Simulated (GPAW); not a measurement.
**Cost against accuracy in the optics of PbSe (Clausthalite)**

Aim: to see which settings the spectrum of PbSe (Clausthalite) depends on, and what each costs.

Program: GPAW 26.7.0. Level of theory: DFT, PBE, plane-wave PAW (GPAW data sets), scalar-relativistic, RPA, optical limit. Results are calculated unless marked as measured.

Report form: the programs' logs are mostly left out.

## Step 1: The structure

Symmetry: Fm-3m, No. 225, cubic system. Conventional cell: a = 6.121 Å, b = 6.121 Å, c = 6.121 Å, α = 90.00°, β = 90.00°, γ = 90.00°. Nearest to Pb lie 6 Se at 3.06 Å. Se has 6 Pb at 3.06 Å nearest. Farther neighbours and most contacts between anions are not listed.

## Step 2: Ground state

First the ground state: is it a metal or has it a gap?

This step: DFT, PBE, plane-wave PAW (GPAW data sets), scalar-relativistic, ground state (GPAW 26.7.0).

gs.py reads:

```python
from ase import Atoms
from ase.dft.bandgap import bandgap
from gpaw import GPAW, PW, FermiDirac

atoms = Atoms(['Pb', 'Se'],
              cell=[[0.000000000000, 3.060650000000, 3.060650000000],
                    [3.060650000000, 0.000000000000, 3.060650000000],
                    [3.060650000000, 3.060650000000, 0.000000000000]],
              scaled_positions=[[0.000000000000, 0.000000000000, 0.000000000000],
                                [0.500000000000, 0.500000000000, 0.500000000000]],
              pbc=[True, True, True])
atoms.calc = GPAW(mode=PW(500), xc='PBE', kpts={'size': (6, 6, 6), 'gamma': True},
                  occupations=FermiDirac(0.05), maxiter=150, txt='gs.txt')
print('energy (eV)', atoms.get_potential_energy())
print('Fermi level (eV)', atoms.calc.get_fermi_level())
print('valence electrons', atoms.calc.get_number_of_electrons())
print('gap (eV)', bandgap(atoms.calc, output=None)[0])
print('direct gap (eV)', bandgap(atoms.calc, direct=True, output=None)[0])
atoms.calc.write('gs.gpw')
```

The run is started by

```bash
$ OMP_NUM_THREADS=1 python gs.py
```

Wall time 11 s (1 thread of Arm Neoverse N1, shared host); peak memory 0.14 GiB.

This step gave:

```
energy                 : -8.396 eV
Fermi energy           : 6.261 eV
gap on the k-mesh      : 0.2438 eV
direct gap on the mesh : 0.2438 eV
electrons              : 20
```

There is a gap, 0.24 eV on this mesh (points off the mesh can give less), so no carriers' term is needed.

## Step 3: Bands for the response

The response needs many more empty bands than the density does.

This step: DFT, PBE, plane-wave PAW (GPAW data sets), scalar-relativistic, bands at fixed density (GPAW 26.7.0).

nscf.py reads:

```python
from ase.dft.bandgap import bandgap
from gpaw import GPAW, FermiDirac

calc = GPAW('gs.gpw').fixed_density(kpts={'size': (10, 10, 10), 'gamma': True}, nbands=44, convergence={'bands': 38},
                                    occupations=FermiDirac(0.001), txt='nscf.txt')
print('gap (eV)', bandgap(calc, output=None)[0])
print('direct gap (eV)', bandgap(calc, direct=True, output=None)[0])
print('top band over the Fermi level (eV)', min(calc.get_eigenvalues(kpt=k)[37] for k in range(len(calc.get_ibz_k_points()))) - calc.get_fermi_level())
calc.write('full.gpw', mode='all')
```

The run is started by

```bash
$ OMP_NUM_THREADS=1 python nscf.py
```

Wall time 2.6 min (1 thread); peak memory 0.21 GiB.

## Step 4: Dielectric function, RPA

Local fields let the induced charge screen the field inside the cell, which as a rule lowers ε, most along directions where the density is uneven.

This step: DFT, PBE, plane-wave PAW (GPAW data sets), scalar-relativistic, RPA, optical limit (GPAW 26.7.0).

df.py reads:

```python
from gpaw.response.df import DielectricFunction

df = DielectricFunction('full.gpw', frequencies={'type': 'nonlinear', 'domega0': 0.03, 'omega2': 8},
                        ecut=50,
                        eta=0.15,
                        nbands=38,
                        txt='df.txt')
for direction in ['x']:
    df.get_dielectric_function(xc='RPA', direction=direction, filename=f'df_{direction}.csv')
```

The run is started by

```bash
$ OMP_NUM_THREADS=1 python df.py
```

The job ended after 21 s (1 thread; peak memory 0.3 GiB).

Numbers from this step:

- electronic dielectric constant ε∞, mean over x, y and z (by symmetry where fewer were run): 27.40

Sum at mesh points, not converged in k; values under the direct gap are tails of Lorentzian lines. Im ε, E ∥ x against photon energy; read off at these points:

```
photon energy (eV)  Im ε, E ∥ x
             0.000            0
             0.250         7.95
             0.500         2.57
             0.750         1.89
             1.000         3.60
             1.250         8.97
             1.500         11.1
             1.750         11.9
             2.000         21.2
             2.250         40.1
             2.394         50.2
             2.500         43.5
             2.750         22.0
             3.000         16.5
             3.250         18.6
             3.500         17.5
             3.750         13.6
             4.000         7.00
             4.250         5.93
             4.500         4.99
             4.750         4.29
             5.000         3.52
             5.250         3.45
             5.500         3.05
             5.750         2.65
             6.000         2.40
             6.250         2.59
             6.500         2.36
             6.750         2.31
             7.000         2.64
             7.250         2.19
             7.500         2.32
             7.750         2.83
             8.000         2.79
             8.250         2.44
             8.500         2.49
             8.750         2.12
             9.000         1.97
             9.250         1.81
             9.500         1.57
             9.750         1.63
            10.000         1.69
            10.250         1.31
            10.500         1.32
            10.750         1.29
            11.000         1.29
            11.250         1.09
            11.500         1.16
            11.750         1.21
            12.000         1.06
            12.250         1.03
            12.500        0.963
            12.750        0.935
            13.000         1.07
            13.250        0.969
            13.500        0.868
            13.750        0.593
```

## Step 5: Scissors of 0.4 eV

The gap is opened by hand; the transitions move up and the static response falls.

df.py: that of step 4 with these lines changed.

```diff
@@ -6,2 +6,3 @@
                         nbands=38,
+                        eshift=0.4,
                         txt='df.txt')
```

The run is started by

```bash
$ OMP_NUM_THREADS=1 python df.py
```

Wall time 21 s (1 thread); peak memory 0.3 GiB.

Read-outs, printed or worked out from the files:

| Quantity | Value |
| --- | --- |
| electronic dielectric constant ε∞, mean over x, y and z (by symmetry where fewer were run) | 21.01 |

The runs together. Table of Im ε by photon energy; read off at these points:

```
photon energy (eV)  base run  scissors of 0.4 eV
             0.000         0                   0
             0.250      7.95                1.02
             0.500      2.57                4.69
             0.750      1.89                6.29
             1.000      3.60                2.30
             1.250      8.97                2.46
             1.500      11.1                5.83
             1.750      11.9                10.4
             2.000      21.2                11.3
             2.250      40.1                14.0
             2.394      50.2                21.1
             2.500      43.5                24.8
             2.750      22.0                49.2
             3.000      16.5                33.0
             3.250      18.6                19.5
             3.500      17.5                18.1
             3.750      13.6                17.8
             4.000      7.00                16.7
             4.250      5.93                10.6
             4.500      4.99                6.33
             4.750      4.29                5.34
             5.000      3.52                5.09
             5.250      3.45                3.83
             5.500      3.05                3.62
             5.750      2.65                3.24
             6.000      2.40                2.98
             6.250      2.59                2.53
             6.500      2.36                2.38
             6.750      2.31                2.54
             7.000      2.64                2.36
             7.250      2.19                2.46
             7.500      2.32                2.41
             7.750      2.83                2.26
             8.000      2.79                2.51
             8.250      2.44                2.87
             8.500      2.49                2.81
             8.750      2.12                2.39
             9.000      1.97                2.40
             9.250      1.81                2.03
             9.500      1.57                1.94
             9.750      1.63                1.69
            10.000      1.69                1.62
            10.250      1.31                1.69
            10.500      1.32                1.56
            10.750      1.29                1.27
            11.000      1.29                1.34
            11.250      1.09                1.30
            11.500      1.16                1.27
            11.750      1.21                1.03
            12.000      1.06                1.25
            12.250      1.03                1.13
            12.500     0.963                1.04
            12.750     0.935                1.02
            13.000      1.07               0.936
            13.250     0.969                1.04
            13.500     0.868                1.01
            13.750     0.593               0.970
```

ε∞ goes from 27.4 to 21.0, at about the same cost with the bands' step included (this step alone took 21 s, against 21 s).

## Step 6: Scissors of 0.8 eV

A scissors shift moves all empty bands up rigidly, as a cheap stand-in for the quasiparticle correction.

df.py: that of step 5 with these lines changed.

```diff
@@ -6,3 +6,3 @@
                         nbands=38,
-                        eshift=0.4,
+                        eshift=0.8,
                         txt='df.txt')
```

The run is started by

```bash
$ OMP_NUM_THREADS=1 python df.py
```

The job ended after 21 s (1 thread; peak memory 0.3 GiB).

Read-outs, printed or worked out from the files:

| Property | Result |
| --- | --- |
| electronic dielectric constant ε∞, mean over x, y and z (by symmetry where fewer were run) | 17.72 |

The runs together. Im ε against photon energy; read off at these points:

```
photon energy (eV)  base run  scissors of 0.8 eV
              0.00         0                   0
              0.24      7.94               0.274
              0.50      2.57               0.747
              1.00      3.60                8.27
              1.50      11.1                2.22
              2.00      21.2                8.42
              2.39      50.2                11.4
              2.50      43.5                11.7
              3.00      16.5                33.9
              3.18      18.9                50.4
              3.50      17.5                24.5
              4.00      7.00                19.0
              4.50      4.99                14.9
              5.00      3.52                6.20
              5.50      3.05                4.70
              6.00      2.40                3.59
              6.50      2.36                2.81
              7.00      2.64                2.55
              7.50      2.32                2.34
              8.00      2.79                2.24
              8.50      2.49                2.79
              9.00      1.97                2.59
              9.50      1.57                2.22
             10.00      1.69                1.89
             10.50      1.32                1.66
             11.00      1.29                1.40
             11.50      1.16                1.32
             12.00      1.06                1.18
             12.50     0.963                1.27
             13.00      1.07                1.04
             13.50     0.868               0.934
```

ε∞ goes from 27.4 to 17.7, at about the same cost with the bands' step included (this step alone took 21 s, against 21 s).

The most distinct maxima of the Im ε (base run) lie at 0.24 and 2.39 eV, the highest at 2.39 eV. 

## Step 7: Scissors of 1.2 eV

df.py: that of step 6 with these lines changed.

```diff
@@ -6,3 +6,3 @@
                         nbands=38,
-                        eshift=0.8,
+                        eshift=1.2,
                         txt='df.txt')
```

The run is started by

```bash
$ OMP_NUM_THREADS=1 python df.py
```

Run time: 21 s. Hardware: 1 thread; peak memory 0.3 GiB.

Read-outs, printed or worked out from the files:

* electronic dielectric constant ε∞, mean over x, y and z (by symmetry where fewer were run): 15.60
* main peak of Im epsilon, first axis: 3.591 eV

The runs together. Im ε against photon energy; read off at these points:

```
photon energy (eV)  base run  scissors of 1.2 eV
              0.00         0                   0
              0.24      7.94               0.132
              0.50      2.57               0.309
              1.00      3.60                1.20
              1.50      11.1                8.13
              2.00      21.2                2.42
              2.39      50.2                8.30
              2.50      43.5                9.82
              3.00      16.5                12.8
              3.50      17.5                45.8
              3.59      16.7                50.5
              4.00      7.00                20.9
              4.50      4.99                18.3
              5.00      3.52                12.3
              5.50      3.05                5.72
              6.00      2.40                4.11
              6.50      2.36                3.40
              7.00      2.64                2.61
              7.50      2.32                2.64
              8.00      2.79                2.40
              8.50      2.49                2.26
              9.00      1.97                2.90
              9.50      1.57                2.42
             10.00      1.69                2.09
             10.50      1.32                1.78
             11.00      1.29                1.69
             11.50      1.16                1.30
             12.00      1.06                1.32
             12.50     0.963                1.06
             13.00      1.07                1.20
             13.50     0.868                1.05
```

ε∞ goes from 27.4 to 15.6, at about the same cost with the bands' step included (this step alone took 21 s, against 21 s).

The most distinct maxima of the Im ε (base run) lie at 0.24 and 2.39 eV, the highest at 2.39 eV. 

## Step 8: Scissors of 1.6 eV

df.py: that of step 7 with these lines changed.

```diff
@@ -6,3 +6,3 @@
                         nbands=38,
-                        eshift=1.2,
+                        eshift=1.6,
                         txt='df.txt')
```

The run is started by

```bash
$ OMP_NUM_THREADS=1 python df.py
```

It took 21 s on 1 thread; peak memory 0.3 GiB.

Read-outs, printed or worked out from the files:

* electronic dielectric constant ε∞, mean over x, y and z (by symmetry where fewer were run): 14.04
* main peak of Im epsilon, first axis: 3.992 eV

(Continued in part 2 of 2.)

[Machine, clock and banner lines and Python warnings are left out of the logs.]

[Logs are printed without paths, hosts, clocks, repeated set-up lines and the standing remarks that a program may print on its own settings, such as how far it seeks lower states.]

[Hosts, paths, dates, database ids (printed as entryN), source tags and the programs' standing remarks are cut or masked in the printed files.]
